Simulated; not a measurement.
# H_C in SiC (F-43m), charge +4

One charge state (+4) of a hydrogen on a lattice site in SiC (F-43m), run in a cell of 54 host atoms with 1 C taken out and 1 H put in.

Program: an electronic-structure code. Level of theory: plane-wave PAW DFT, r2SCAN and PBEsol; relaxation and single points of a defect supercell at fixed charge in a uniform background. Results are calculated unless marked as measured.

Most raw output is cut from this account.

## Step 1: The structure

The cell holds 54 atoms: 27 Si, 26 C and 1 H. Its edges and angles: a = 9.242 Å, b = 9.242 Å, c = 9.242 Å, α = 60.0°, β = 60.0°, γ = 60.0°. It derives from SiC (space group F-43m). Nearest the centre at fractional (0.417, 0.417, 0.417): H28 at 0.00 Å, Si29 at 1.89 Å, Si33 at 1.89 Å, Si45 at 1.89 Å, Si27 at 1.89 Å, C46 at 3.08 Å, C34 at 3.08 Å, C16 at 3.08 Å. The cell carries charge +4.

The host's dielectric constants go in as inputs: 7.06 for the electrons alone, 10.43 with the ions, computed on the host (DFPT, PBEsol, on the r2SCAN cell), and a cell off the functional's own equilibrium shifts the ionic part.

The cell's shortest repeat is 9.2 Å.

The total moment is held at 1 μB.

## Step 2: Relaxation, r2SCAN

Each atom starts 0.05 Å or so off its site in a random direction: a symmetric start keeps its symmetry, and would miss off-centre moves and Jahn–Teller distortions. Forces are taken on a 2×2×2 shifted mesh. The cell holds 4 electrons fewer than the neutral one, with a uniform background that keeps it neutral on the whole. The electron count is odd, so at least one spin is unpaired; this run locks the moment at 1 μB.

qp4_M1.relax/input.yaml reads:

```yaml
crystal:
  lattice:
    - [0.0, 6.53488873, 6.53488873]
    - [6.53488873, 0.0, 6.53488873]
    - [6.53488873, 6.53488873, 0.0]
  atoms:
    - { symbol: Si, position: [0.0, 0.0, 0.0] }
    - { symbol: C, position: [0.08333333, 0.08333333, 0.08333333] }
    - { symbol: Si, position: [0.0, 0.0, 0.33333333] }
    - { symbol: C, position: [0.08333333, 0.08333333, 0.41666667] }
    - { symbol: Si, position: [0.0, 0.0, 0.66666667] }
    - { symbol: C, position: [0.08333333, 0.08333333, 0.75] }
    - { symbol: Si, position: [0.0, 0.33333333, 0.0] }
    - { symbol: C, position: [0.08333333, 0.41666667, 0.08333333] }
    - { symbol: Si, position: [0.0, 0.33333333, 0.33333333] }
    - { symbol: C, position: [0.08333333, 0.41666667, 0.41666667] }
    - { symbol: Si, position: [0.0, 0.33333333, 0.66666667] }
    - { symbol: C, position: [0.08333333, 0.41666667, 0.75] }
    - { symbol: Si, position: [0.0, 0.66666667, 0.0] }
    - { symbol: C, position: [0.08333333, 0.75, 0.08333333] }
    - { symbol: Si, position: [0.0, 0.66666667, 0.33333333] }
    - { symbol: C, position: [0.08333333, 0.75, 0.41666667] }
    - { symbol: Si, position: [0.0, 0.66666667, 0.66666667] }
    - { symbol: C, position: [0.08333333, 0.75, 0.75] }
    - { symbol: Si, position: [0.33333333, 0.0, 0.0] }
    - { symbol: C, position: [0.41666667, 0.08333333, 0.08333333] }
    - { symbol: Si, position: [0.33333333, 0.0, 0.33333333] }
    - { symbol: C, position: [0.41666667, 0.08333333, 0.41666667] }
    - { symbol: Si, position: [0.33333333, 0.0, 0.66666667] }
    - { symbol: C, position: [0.41666667, 0.08333333, 0.75] }
    - { symbol: Si, position: [0.33333333, 0.33333333, 0.0] }
    - { symbol: C, position: [0.41666667, 0.41666667, 0.08333333] }
    - { symbol: Si, position: [0.33333333, 0.33333333, 0.33333333] }
    - { symbol: H, position: [0.41666667, 0.41666667, 0.41666667] }
    - { symbol: Si, position: [0.33333333, 0.33333333, 0.66666667] }
    - { symbol: C, position: [0.41666667, 0.41666667, 0.75] }
    - { symbol: Si, position: [0.33333333, 0.66666667, 0.0] }
    - { symbol: C, position: [0.41666667, 0.75, 0.08333333] }
    - { symbol: Si, position: [0.33333333, 0.66666667, 0.33333333] }
    - { symbol: C, position: [0.41666667, 0.75, 0.41666667] }
    - { symbol: Si, position: [0.33333333, 0.66666667, 0.66666667] }
    - { symbol: C, position: [0.41666667, 0.75, 0.75] }
    - { symbol: Si, position: [0.66666667, 0.0, 0.0] }
    - { symbol: C, position: [0.75, 0.08333333, 0.08333333] }
    - { symbol: Si, position: [0.66666667, 0.0, 0.33333333] }
    - { symbol: C, position: [0.75, 0.08333333, 0.41666667] }
    - { symbol: Si, position: [0.66666667, 0.0, 0.66666667] }
    - { symbol: C, position: [0.75, 0.08333333, 0.75] }
    - { symbol: Si, position: [0.66666667, 0.33333333, 0.0] }
    - { symbol: C, position: [0.75, 0.41666667, 0.08333333] }
    - { symbol: Si, position: [0.66666667, 0.33333333, 0.33333333] }
    - { symbol: C, position: [0.75, 0.41666667, 0.41666667] }
    - { symbol: Si, position: [0.66666667, 0.33333333, 0.66666667] }
    - { symbol: C, position: [0.75, 0.41666667, 0.75] }
    - { symbol: Si, position: [0.66666667, 0.66666667, 0.0] }
    - { symbol: C, position: [0.75, 0.75, 0.08333333] }
    - { symbol: Si, position: [0.66666667, 0.66666667, 0.33333333] }
    - { symbol: C, position: [0.75, 0.75, 0.41666667] }
    - { symbol: Si, position: [0.66666667, 0.66666667, 0.66666667] }
    - { symbol: C, position: [0.75, 0.75, 0.75] }
  host:
    repeats: [3, 3, 3]
    atoms:
      - { symbol: Si, position: [0.0, 0.0, 0.0] }
      - { symbol: C, position: [0.25, 0.25, 0.25] }
total_charge: 4
basis:
  ecutwfc: 500
  xc_grid: 2
hamiltonian:
  xc: r2scan
  pseudopotentials: { kind: paw, paw: { folder: soft_1 } }
kpoints:
  mp_grid: { grid: [2, 2, 2], shift: [0.5, 0.5, 0.5] }
magnetization:
  spin_polarized: true
  initial_magnetization: 1
  spin_locking: { lock_magnetization: hard }
scf:
  occupations: { method: fixed }
  max_iter: 100
output:
  forces: true
  charged_corrections:
    epsilon: 7.06
    static_epsilon: 10.43
    defect_position: [0.416667, 0.416667, 0.416667]
relax:
  f_tol: 0.02
  max_steps: 80
  random_displacement: { amplitude: 0.05, seed: 8314 }
checkpoint:
  write: "../qp4_M1.relax.run"
  compress: false
  write_wavefunctions: true
  write_every: 100000
```

Launch:

```console
$ dft run input.yaml --threads 4 --pin off --max-ram 7536MiB --backend cpu --events-out ev --progress --plain --runs-dir out
```

Wall time 9 min (4 threads of Intel Xeon Platinum 8259CL at 2.50GHz (Skylake/Cascade Lake), shared host); peak memory 3.2 GiB.

The steps of the relaxation:

| step | energy less that of the first step (eV) | largest force component (eV/Å) |
| --- | --- | --- |
| 1 | 0.0000 | 3.2766 |
| 2 | -3.4500 | 1.4277 |
| 3 | -4.2525 | 0.2387 |
| 4 | -4.2727 | 0.0711 |
| 5 | -4.2739 | 0.0207 |
| 6 | -4.2742 | 0.0255 |
| 7 | -4.2757 | 0.0661 |
| 8 | -4.2754 | 0.1411 |
| 9 | -4.2807 | 0.0643 |
| 10 | -4.2835 | 0.0785 |
| 11 | -4.2782 | 0.1414 |
| 12 | -4.2866 | 0.0262 |
| 13 | -4.2864 | 0.0446 |
| 14 | -4.2872 | 0.0115 |
| 15 | -4.2874 | 0.0134 |

Relaxation steps 8, 11, 13 were tried and not accepted.

The atoms that moved most (Å, from the sites as typed, ahead of the random displacement, the mean shift of all atoms taken out):

| atom | dx | dy | dz | length |
| --- | --- | --- | --- | --- |
| Si45 | -0.166 | 0.162 | 0.161 | 0.282 |
| Si33 | 0.162 | -0.166 | 0.161 | 0.282 |
| Si29 | 0.158 | 0.158 | -0.163 | 0.277 |
| H28 | -0.143 | -0.142 | -0.143 | 0.247 |
| Si27 | -0.087 | -0.087 | -0.088 | 0.151 |
| Si17 | 0.027 | 0.004 | 0.005 | 0.027 |
| Si41 | 0.004 | 0.026 | 0.005 | 0.027 |
| Si49 | 0.006 | 0.005 | 0.026 | 0.027 |

The largest force component ends at 0.0134 eV/Å, within the tolerance of 0.02 eV/Å. The energy fell by 4.29 eV, counted from the randomly displaced start.

Neighbours of H28 at the end:

| atom | distance (Å) |
| --- | --- |
| Si27 | 1.790 |
| Si29 | 2.257 |
| Si45 | 2.262 |
| Si33 | 2.264 |
| C26 | 2.872 |
| C22 | 2.873 |
| C10 | 2.874 |
| C40 | 3.087 |
| C44 | 3.087 |
| C24 | 3.087 |
| C12 | 3.087 |
| C32 | 3.088 |
| C16 | 3.089 |

## Step 3: Single point on the relaxed structure

This run also reports how far each state near the gap is spread, and the spin density at the nuclei.

qp4_M1.point/input.yaml reads:

```yaml
crystal:
  checkpoint: "../qp4_M1.relax.run"
  host: checkpoint
total_charge: 4
basis:
  ecutwfc: 500
  xc_grid: 2
hamiltonian:
  xc: r2scan
  pseudopotentials: { kind: paw, paw: { folder: soft_1 } }
kpoints:
  mp_grid: { grid: [2, 2, 2], shift: [0.5, 0.5, 0.5] }
magnetization:
  spin_polarized: true
  initial_magnetization: 1
  spin_locking: { lock_magnetization: hard }
scf:
  occupations: { method: fixed }
  max_iter: 100
output:
  forces: true
  eigenvalues: true
  charged_corrections:
    epsilon: 7.06
    static_epsilon: 10.43
    defect_position: [0.416667, 0.416667, 0.416667]
  eigenstates: { localisation: true }
  populations: true
  efg: {}
checkpoint:
  read: "../qp4_M1.relax.run"
  write: "../qp4_M1.point.run"
  compress: false
  write_wavefunctions: false
  write_every: 100000
```

Run time: 37 s. Hardware: 4 threads; peak memory 2.7 GiB.

From eigenstates.tsv, first k-point; energies on the run's zero. The participation number counts the atoms that a state is spread over, of 54; bands count from 0.

| spin | band | energy (eV) | occupation | participation | largest share on | share |
| --- | --- | --- | --- | --- | --- | --- |
| down | 98 | 8.363 | 1.00 | 30.3 | C48 | 0.08 |
| down | 99 | 8.413 | 1.00 | 38.0 | C6 | 0.04 |
| down | 100 | 8.432 | 1.00 | 30.7 | C54 | 0.06 |
| down | 101 | 8.555 | 1.00 | 36.4 | C50 | 0.06 |
| down | 102 | 8.586 | 1.00 | 36.0 | C42 | 0.05 |
| down | 103 | 9.077 | 1.00 | 30.5 | C52 | 0.05 |
| down | 104 | 9.119 | 0.00 | 30.1 | C14 | 0.05 |
| down | 105 | 11.052 | 0.00 | 13.6 | H28 | 0.17 |
| down | 106 | 11.787 | 0.00 | 21.0 | Si29 | 0.15 |
| down | 107 | 11.789 | 0.00 | 21.1 | Si33 | 0.13 |
| down | 108 | 12.037 | 0.00 | 39.9 | Si27 | 0.07 |
| up | 99 | 8.335 | 1.00 | 38.0 | C40 | 0.04 |
| up | 100 | 8.403 | 1.00 | 30.8 | C54 | 0.06 |
| up | 101 | 8.481 | 1.00 | 37.3 | C42 | 0.05 |
| up | 102 | 8.484 | 1.00 | 37.2 | C50 | 0.05 |
| up | 103 | 8.988 | 1.00 | 30.9 | C14 | 0.05 |
| up | 104 | 8.991 | 1.00 | 30.9 | C6 | 0.05 |
| up | 105 | 11.042 | 0.00 | 13.6 | H28 | 0.17 |
| up | 106 | 11.774 | 0.00 | 20.8 | Si33 | 0.14 |
| up | 107 | 11.775 | 0.00 | 20.6 | Si29 | 0.15 |
| up | 108 | 12.029 | 0.00 | 39.9 | Si27 | 0.07 |
| up | 109 | 12.505 | 0.00 | 36.4 | Si29 | 0.08 |

Valence electrons by atom (Löwdin), nearest atoms first, with the excess over far atoms of the same element, which can also hold differences between inequivalent host sites (the log counts sites from 0):

| atom | distance from the centre (Å) | electrons | excess |
| --- | --- | --- | --- |
| H28 | 0.25 | 1.152 | - |
| Si27 | 2.04 | 2.941 | 0.047 |
| Si45 | 2.17 | 2.872 | -0.021 |
| Si33 | 2.17 | 2.872 | -0.022 |
| Si29 | 2.17 | 2.874 | -0.020 |
| C26 | 3.07 | 4.906 | -0.014 |
| C46 | 3.07 | 4.907 | -0.013 |
| C34 | 3.07 | 4.908 | -0.012 |

The largest moments in the atoms' spheres: C6 0.04, C38 0.04, C14 0.04, C50 0.04, C18 0.04, C42 0.04 μB.

Isotropic hyperfine couplings from the contact spin densities (Fermi contact term with core polarisation, no dipolar part), the largest:

| atom | isotope | distance from the centre (Å) | contact spin density (e/Å³) | A (MHz) |
| --- | --- | --- | --- | --- |
| Si1 | 29Si | 5.66 | -0.122 | 16.0 |
| Si13 | 29Si | 5.66 | -0.120 | 15.8 |
| Si37 | 29Si | 5.66 | -0.119 | 15.6 |
| Si5 | 29Si | 5.66 | -0.116 | 15.3 |
| Si43 | 29Si | 3.63 | -0.0848 | 11.2 |
| Si53 | 29Si | 5.66 | -0.0832 | 11.0 |
| Si47 | 29Si | 3.63 | -0.0832 | 11.0 |
| Si31 | 29Si | 3.63 | -0.0828 | 10.9 |
| Si11 | 29Si | 3.63 | -0.0824 | 10.9 |
| Si35 | 29Si | 3.63 | -0.0809 | 10.7 |

## Step 4: Levels and charges at this geometry, PBEsol

PBEsol on the same structure is run to see how far the result rests on the functional, though not on the errors that semilocal functionals share. This run also reports how far each state near the gap is spread, and the spin density at the nuclei.

qp4_M1.pbesol/input.yaml reads:

```yaml
crystal:
  checkpoint: "../qp4_M1.relax.run"
  host: checkpoint
total_charge: 4
basis:
  ecutwfc: 420
  xc_grid: 2
hamiltonian:
  xc: pbesol
  pseudopotentials: { kind: paw, paw: { folder: soft_1 }, xc_functional: pbe }
kpoints:
  mp_grid: { grid: [2, 2, 2], shift: [0.5, 0.5, 0.5] }
magnetization:
  spin_polarized: true
  initial_magnetization: 1
  spin_locking: { lock_magnetization: hard }
scf:
  occupations: { method: fermi_dirac, width: 0.01 }
  max_iter: 100
output:
  forces: true
  eigenvalues: true
  charged_corrections:
    epsilon: 7.06
    static_epsilon: 10.43
    defect_position: [0.416667, 0.416667, 0.416667]
  eigenstates: { localisation: true }
  populations: true
  efg: {}
checkpoint:
  write: "../qp4_M1.pbesol.run"
  compress: false
  write_wavefunctions: false
  write_every: 100000
```

Wall time 55 s (4 threads); peak memory 2.1 GiB; 3.5 min of CPU time.

Under PBEsol at a 2×2×2 shifted mesh the largest force component on this structure is 0.10 eV/Å.

The largest moments in the atoms' spheres: C14 0.04, C38 0.04, C6 0.04, C42 0.04, C50 0.04, C18 0.04 μB.

Isotropic hyperfine couplings from the contact spin densities (Fermi contact term with core polarisation, no dipolar part), the largest:

| atom | isotope | distance from the centre (Å) | contact spin density (e/Å³) | A (MHz) |
| --- | --- | --- | --- | --- |
| Si13 | 29Si | 5.66 | -0.0779 | 10.3 |
| Si1 | 29Si | 5.66 | -0.0777 | 10.2 |
| Si37 | 29Si | 5.66 | -0.0775 | 10.2 |
| Si5 | 29Si | 5.66 | -0.0767 | 10.1 |
| Si53 | 29Si | 5.66 | -0.0604 | 8.0 |

From the caveats of place-levels on the r2SCAN run of this state at a 2×2×2 shifted mesh, each cut to its opening words:

- charge +4 (1 μB): it parts from the run at its places by a charge that spreads by about 2.1 Å along one vector (1.3 Å or more is wide), by its potential at epsilon 7.06, taken [...]
- charge +4 (1 μB): a band-filling correction moves a carrier to the host's band edge, which changes its energy by -1.313 eV
- charge +4 (1 μB): its alignment with the host at atomic sites is doubtful: the mean over the far sites moves by -0.2839 eV from their farther parts to their nearer, more than [...]
- charge +4 (1 μB): filled levels lie above empty ones at the fixed electron count
- charge +4 (1 μB): flagged: stability check not made

## Step 5: Outcome

```
charge                                                                 : +4
total moment                                                           : 1.00 μB, locked in the input
energy gained in the first finished relaxation of this state as set up : 4.29 eV, from the randomly displaced start
largest displacement from the ideal sites (r2SCAN)                     : 0.28 Å
neighbours of H28 (r2SCAN)                                             : Si 1.79, Si 2.26, Si 2.26, Si 2.26, C 2.87, C 2.87, C 2.87 Å
move of H28 off its site                                               : 0.25 Å
states at the filling edge (r2SCAN, 2×2×2 shifted mesh)                : highest filled above lowest empty
largest moment in an atom's sphere (r2SCAN, 2×2×2 shifted mesh)        : 0.04 μB on C6; 5 others come within a tenth of that
states at the filling edge (PBEsol, 2×2×2 shifted mesh)                : filled in part
largest moment in an atom's sphere (PBEsol, 2×2×2 shifted mesh)        : 0.04 μB on C14; 5 others come within a tenth of that
```

What this shows: At charge +4 the cell relaxes by 4.29 eV from its start (a figure that depends in part on that start) in its first finished relaxation; after the last one (r2SCAN) atoms stand up to 0.28 Å from the ideal sites. place-levels (r2SCAN) holds charge +4 at 1 μB, and puts (+4/+3) at -0.02 eV (with band filling) above the valence top, with a gap of 1.71 eV. The energy fell by 4.287 eV from the randomly displaced start; against the sites as typed, Si45 ends farthest off, by 0.28 Å, once the mean shift is taken out. Against a neutral run at the same places, place-levels reads the difference in charge as wide (2.08 Å where it is widest against the cell, wide from 1.31 Å); the carrier so read can be that of either run. Under r2SCAN at a 2×2×2 shifted mesh, the highest filled level lies above the lowest empty one, over k-points or spin channels, which fixed occupations don't describe. Under r2SCAN at a 2×2×2 shifted mesh, the place-levels run that reads this state adds a band-filling term of -1.31 eV, which it does where it finds carriers beyond a band edge of the host. Under r2SCAN the spin or a carrier reads as spread out; as far as it is, those hyperfine couplings shrink as the cell grows and aren't those of a centre alone. Under PBEsol at a 2×2×2 shifted mesh, some levels at the filling edge are filled in part, under a smearing of 0.01 eV. Under PBEsol at a 2×2×2 shifted mesh, the place-levels run that reads this state adds a band-filling term of -1.30 eV, which it does where it finds carriers beyond a band edge of the host. Keep in mind (r2SCAN results): r2SCAN makes the gap too small and tends to spread out bound carriers.

[Logs are printed without paths, hosts, clocks, repeated set-up lines and the standing remarks that a program may print on its own settings, such as how far it seeks lower states.]

[Hosts, paths, dates, database ids (printed as entryN), source tags and the programs' standing remarks are cut or masked in the printed files.]

[A defect's name tells the site on which it was built; relaxed atoms can leave that site.]

[For some hosts the program warned that the k-mesh of the response run may be too coarse for force constants and the static dielectric constant; such warnings are not shown here.]
